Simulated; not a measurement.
# Quasiparticle gap of GeAs (layers cut from the bulk crystal)

Wanted: the fundamental gap of GeAs (layers cut from the bulk crystal) with a many-body correction, and what it costs.

Main program and level: unnamed code; PBE, then G0W0 on it, plane waves, PAW.

This is a report of a sequence of runs, with most program output left out.

**1. Starting point**

The cell holds 12 atoms: 6 As and 6 Ge. Cell: a = 3.788 Å, b = 11.203 Å, c = 37.200 Å, α = 90.0°, β = 90.0°, γ = 80.3°. It derives from GeAs. Vacuum lies along c.

The start is a generated structure, not a measured one. At the settings of the band run the largest force is still 0.11 eV/Å. The Coulomb interaction is cut off across the vacuum.

**2. Relaxation**

Gaps follow bond lengths, so the structure is brought to rest first.

This step: DFT, PBE-D3(BJ), plane waves, PAW; PAW set soft_1.

File input.yaml:

```yaml
crystal:
  lattice:
    - [3.7876454951, 0.0, 0.0]
    - [1.8836007028, 11.0434053569, 0.0]
    - [0.0, 0.0, 37.2]
  atoms:
    - { symbol: As, position: [0.33767838, 0.32425836, 0.4327270648] }
    - { symbol: As, position: [0.68247534, 0.63570067, 0.4505678312] }
    - { symbol: As, position: [0.99231659, 0.01172938, 0.4522589354] }
    - { symbol: Ge, position: [0.79047176, 0.41896745, 0.4640490127] }
    - { symbol: Ge, position: [0.42840749, 0.14100279, 0.4699865656] }
    - { symbol: Ge, position: [0.16318265, 0.67468148, 0.4915398305] }
    - { symbol: Ge, position: [0.05414, 0.88996303, 0.5084601695] }
    - { symbol: Ge, position: [0.78891515, 0.42364172, 0.5300134344] }
    - { symbol: Ge, position: [0.42685088, 0.14567706, 0.5359509873] }
    - { symbol: As, position: [0.22500606, 0.55291512, 0.5477410646] }
    - { symbol: As, position: [0.53484731, 0.92894384, 0.5494321688] }
    - { symbol: As, position: [0.87964427, 0.24038614, 0.5672729352] }
  periodic: [true, true, false]
kpoints:
  mp_grid: { grid: [6, 2, 1] }
hamiltonian:
  xc: pbe
  dispersion: d3bj
  pseudopotentials: { kind: paw, paw: { folder: soft_1 } }
scf:
  occupations: { method: fermi_dirac, width: 0.02 }
relax:
  f_tol: 0.01
  max_steps: 100
  cell: {}
output:
  write_density: true
  write_potential: true
  elf: true
  volumetric_format: npy
```

Command:

```sh
dft run input.yaml --threads 4 --pin off --max-ram 17510MiB --backend cpu --events-out ev --progress --plain --runs-dir out
```

Run time: 2 min. Hardware: 4 threads of Intel Xeon Platinum 8488C (Sapphire Rapids), shared host; peak memory 3.9 GiB.

Relaxation path:

```csv
step,energy less that of the first step (eV),largest force component (eV/Å),volume (Å³)
1,0.0000,0.2449,1556.02
2,-0.0106,0.2404,1527.54
3,-0.0304,0.0251,1539.33
4,-0.0308,0.0157,1537.57
5,-0.0309,0.0028,1537.51
6*,-0.0303,0.0028,1537.51
```

Relaxation steps marked * repeat the geometry before them on a plane-wave basis chosen anew for their cell, so energy and pressure can jump there.

The run keeps the 2 symmetry operations that it works with, so distortions that break them were not tested.

```csv
cell as run,before,after,change
a (Å),3.788,3.777,-0.3 %
b (Å),11.203,11.104,-0.9 %
γ (°),80.32,80.22,-0.1 %
```

The atoms that moved most (Å, along periodic axes as changes of fractional coordinates times the final cell, across vacuum about the mean position):

```csv
atom,dx,dy,dz,length
As11,0.003,-0.031,0.034,0.046
As2,-0.003,0.031,-0.034,0.046
As10,-0.006,0.034,0.022,0.041
As3,0.006,-0.034,-0.022,0.041
As12,0.000,0.003,0.041,0.041
As1,0.000,-0.003,-0.041,0.041
Ge9,0.001,-0.005,0.011,0.012
Ge4,-0.001,0.005,-0.011,0.012
```

**3. The PBE band structure**

Levels along a band path, at the cheap level, show where the edges lie and whether the meshes to come will hold them.

This step: DFT, PBE, plane waves, PAW; PAW set soft_1.

The cell differs from the one that the last finished run ended in (c 37.200 → 33.400 Å).

File input.yaml:

```yaml
crystal:
  lattice:
    - [3.7769967019, 0.001465152, 0.0]
    - [1.8825768988, 10.9435206287, 0.0]
    - [0.0, 0.0, 33.4]
  atoms:
    - { symbol: As, position: [0.3377932752, 0.3240235495, 0.4238477676] }
    - { symbol: As, position: [0.6803630536, 0.6384978353, 0.4439138007] }
    - { symbol: As, position: [0.9953920771, 0.0086120656, 0.4461584969] }
    - { symbol: Ge, position: [0.7899995234, 0.4194309707, 0.4596190382] }
    - { symbol: Ge, position: [0.4295426329, 0.1405492731, 0.4664212693] }
    - { symbol: Ge, position: [0.1626127638, 0.6742427213, 0.4903504777] }
    - { symbol: Ge, position: [0.0547098829, 0.8904017854, 0.5096495223] }
    - { symbol: Ge, position: [0.7877800137, 0.4240952335, 0.5335787307] }
    - { symbol: Ge, position: [0.4273231233, 0.145213536, 0.5403809618] }
    - { symbol: As, position: [0.2219305696, 0.556032441, 0.5538415031] }
    - { symbol: As, position: [0.5369595931, 0.9261466714, 0.5560861993] }
    - { symbol: As, position: [0.8795293714, 0.2406209572, 0.5761522324] }
  periodic: [true, true, false]
kpoints:
  mp_grid: { grid: [6, 2, 1] }
  band_path:
    path: [[0, 0, 0], [0.5, 0, 0], [0.5, 0.5, 0], [0, 0.5, 0], [0, 0, 0]]
    npoints: 10
hamiltonian:
  xc: pbe
  pseudopotentials: { kind: paw, paw: { folder: soft_1 } }
scf:
  occupations: { method: fermi_dirac, width: 0.02 }
  n_extra_bands: 8
output:
  eigenvalues: true
  forces: true
  stress: true
  write_density: true
  write_potential: true
  elf: true
  volumetric_format: npy
```

Wall time 51 s (4 threads); peak memory 4.6 GiB; 3.3 min of CPU time.

This step gave:

| Quantity | Value |
| --- | --- |
| filled bands | 87 |
| gap | 1.480 eV |
| valence top at | Y |
| conduction bottom at | Γ |
| least direct gap | 1.517 eV |
| cell height | 33.4 Å |
| thickness between outer atoms | 5.087 Å |
| ionisation potential (top face) | 5.153 eV |
| electron affinity (top face) | 3.673 eV |

The gap is indirect, with the least direct gap 0.04 eV higher.

The electronic bands at the labelled points (eV, zero at the top of the highest nominally filled band):

```csv
point,band 84,band 85,band 86,band 87,band 88,band 89,band 90,band 91
Γ,-0.60,-0.52,-0.40,-0.32,1.48,1.49,1.72,2.04
halfway,-1.17,-1.02,-0.85,-0.59,2.06,2.26,2.33,2.60
X,-1.49,-1.43,-1.02,-0.98,1.57,1.80,1.87,2.49
halfway,-1.55,-1.50,-0.99,-0.98,1.62,1.73,1.87,2.55
S,-1.49,-1.43,-1.02,-0.98,1.57,1.80,1.87,2.49
halfway,-1.23,-1.06,-0.80,-0.55,1.88,1.96,2.23,2.65
Y,-0.50,-0.34,-0.23,0.00,1.52,1.57,1.76,2.05
halfway,-0.52,-0.51,-0.28,-0.21,1.55,1.61,1.86,2.02
Γ,-0.60,-0.52,-0.40,-0.32,1.48,1.49,1.72,2.04
```

Electrostatic potential energy in the ca plane at fractional y = 0.141, with atoms of Ge within 0.2 Å of it. With pseudopotentials it is smooth inside the atoms' cores, unlike the true potential.

Values in eV, 6 rows by 16 columns, each cell a mean:
```
  0   0   0  -1  -3  -3  -2  -2  -6  -7  -1   0   0   0   0   0
  0   0   0  -1  -4 -10  -4  -8  -8  -4  -1   0   0   0   0   0
  0   0   0  -1 -12 -25 -12 -22 -21  -3  -1   0   0   0   0   0
  0   0   0  -1 -15 -24 -16 -24 -23  -4   0   0   0   0   0   0
  0   0   0  -1  -8 -21  -8 -17 -15  -3  -1   0   0   0   0   0
  0   0   0  -1  -3  -5  -2  -4  -6  -5  -1   0   0   0   0   0
```
Columns run along c (16.0 Å, from fractional 0.31 to 0.79 of the cell; values clipped at the 3rd and 97th percentile), rows up along a (3.8 Å). Atoms in or near the plane, at fractional coordinates: Ge at (0.47, 0.43), Ge at (0.54, 0.43).

ELF in the ca plane at fractional y = 0.141, with atoms of Ge within 0.2 Å of it. It is the smooth field of the valence electrons, not physical close to the nuclei.

Ten even steps from '0' (0.00) to '9' (0.74), each cell a mean:
```
00000000000000000012345431000135678898642100
00000000000000000001356653111357777887531000
00000000000000000001367665444567887664310000
00000000000000000001455556776555665321100000
00000000000000000002454235896323553100000000
00000000000000000012453434896352453100000000
00000000000000000002454235896423553100000000
00000000000000000001456556776555775322100000
00000000000000000001357765434567887665320000
00000000000000000002356643101356778887631000
```
Columns run along c (16.0 Å, from fractional 0.21 to 0.69 of the cell), rows up along a (3.8 Å). Atoms in or near the plane, at fractional coordinates: Ge at (0.47, 0.43), Ge at (0.54, 0.43).

**4. G0W0 on the 4×2×1 mesh**

G0W0 replaces the xc potential by the self-energy, built once from these orbitals. Only a window of levels is corrected, while the sums run over the empty bands that the input names. This step takes PAW set soft_1 files.

This step: G0W0 on PBE, plane waves, PAW; PAW set soft_1.

Edit input.yaml of step 3 so:

```diff
@@ -20,6 +20,3 @@
 kpoints:
-  mp_grid: { grid: [6, 2, 1] }
-  band_path:
-    path: [[0, 0, 0], [0.5, 0, 0], [0.5, 0.5, 0], [0, 0.5, 0], [0, 0, 0]]
-    npoints: 10
+  mp_grid: { grid: [4, 2, 1] }
 hamiltonian:
@@ -28,11 +25,9 @@
 scf:
-  occupations: { method: fermi_dirac, width: 0.02 }
-  n_extra_bands: 8
-output:
-  eigenvalues: true
-  forces: true
-  stress: true
-  write_density: true
-  write_potential: true
-  elf: true
-  volumetric_format: npy
+  occupations: { method: fixed }
+  convergence: { dr2_threshold: 1.0e-10 }
+gw:
+  n_empty_bands: 946
+  ecut_chi: 45.0
+  qp_bands: [v4, c4]
+  qp_kpoints: band_edges
+  screening: { model: contour_deformation }
```

It took 19 min on 4 threads; peak memory 11 GiB.

This step gave:

| Quantity | Value |
| --- | --- |
| bands summed | 1033 |
| plane waves in the screening matrix | 909 |
| q-points in the mesh | 8 |
| G0W0 gap on the mesh | 2.127 eV |
| k of the valence top | 0, -0.5, 0 |
| k of the conduction bottom | 0, 0, 0 |
| starting gap on the mesh | 1.478 eV |
| Z at the valence top | 0.7409 |
| Z at the conduction bottom | 0.7481 |
| least direct G0W0 gap on the computed points | 2.256 eV |

The gap on the mesh goes from 1.48 eV to 2.13 eV, a correction of +0.65 eV. Between the two edge states, bare exchange in place of the xc potential would open the gap by 4.92 eV, and correlation takes back 4.29 eV.

Limits: finite bands, cutoff and mesh; coarse mesh for a sheet; no spin-orbit coupling. v1 is the top filled band, c1 the lowest empty one. Levels before and after the correction, in eV, zero at the valence-band top of each column:

```csv
,conduction bottom,valence top
Kohn-Sham,1.48,0.00
G0W0,2.13,0.00
```

```csv
,level,occupation,energy (eV)
Kohn-Sham,Γ v3,2,-0.515
Kohn-Sham,Γ v2,2,-0.399
Kohn-Sham,Γ v1,2,-0.323
Kohn-Sham,Γ c1,0,1.478
Kohn-Sham,Γ c2,0,1.493
Kohn-Sham,Γ c3,0,1.719
Kohn-Sham,(0 -0.5 0) v3,2,-0.339
Kohn-Sham,(0 -0.5 0) v2,2,-0.224
Kohn-Sham,(0 -0.5 0) v1,2,0.000
Kohn-Sham,(0 -0.5 0) c1,0,1.515
Kohn-Sham,(0 -0.5 0) c2,0,1.567
Kohn-Sham,(0 -0.5 0) c3,0,1.758
G0W0,Γ v3,2,-0.563
G0W0,Γ v2,2,-0.439
G0W0,Γ v1,2,-0.421
G0W0,Γ c1,0,2.234
G0W0,Γ c2,0,2.127
G0W0,Γ c3,0,2.490
G0W0,(0 -0.5 0) v3,2,-0.420
G0W0,(0 -0.5 0) v2,2,-0.242
G0W0,(0 -0.5 0) v1,2,0.000
G0W0,(0 -0.5 0) c1,0,2.256
G0W0,(0 -0.5 0) c2,0,2.311
G0W0,(0 -0.5 0) c3,0,2.406
```

How the two edges are built up, in eV (the quasiparticle level is the starting level plus Σx plus Σc less Vxc):

```csv
run,edge,start,Σx,Σc,Vxc,Z,QP
G0W0,valence top,-5.13,-15.44,1.15,-14.12,0.74,-5.30
G0W0,conduction bottom,-3.64,-8.29,-3.14,-11.90,0.75,-3.17
```

**5. Outcome**

```
PBE gap              : 1.48 eV, indirect (only 37 meV under the direct gap)
G0W0 gap on the mesh : 2.13 eV, from k = (0.000, -0.500, 0.000) to k = Γ
GW settings          : 4×2×1 mesh, 946 empty bands, screening to 45 eV, PAW set soft_1 files
known limits         : not at the basis limit; coarse mesh for a sheet; no spin-orbit coupling
```

In words: The correction moves the gap on the mesh from 1.48 eV to 2.13 eV (+0.65 eV). The two states that bound the G0W0 gap shift by −0.17 and +0.47 eV on the run's own scale; in a sheet such absolute shifts are far from their band limit. Z is 0.74 and 0.75 at the edges, as usual for well-defined quasiparticles. The GW step took 19 min, about 22 times the 51 s of the PBE step. Bands and cutoff are finite, so the gap is not at the basis limit. The miss can reach some tenths of an eV and take either sign; the mesh is an error of its own. The mesh in the plane is coarse for a sheet; gap and any exciton binding can still move on denser ones. The many-body steps are scalar-relativistic: spin-orbit coupling is not in them.

[Paths, hosts, dates, memory and timing lines, banners, echoed tables and standing remarks are left out of the program output.]

[Logs are printed without paths, hosts, clocks, repeated set-up lines and the standing remarks that a program may print on its own settings, such as how far it seeks lower states.]

[Runs of the session that timed out or met a known fault of the program may be left out.]

[Cells called generated may have been cut or substituted from an entry of the Crystallography Open Database or the Materials Project.]

[Hosts, paths, dates, database ids (printed as entryN), source tags and the programs' standing remarks are cut or masked in the printed files.]
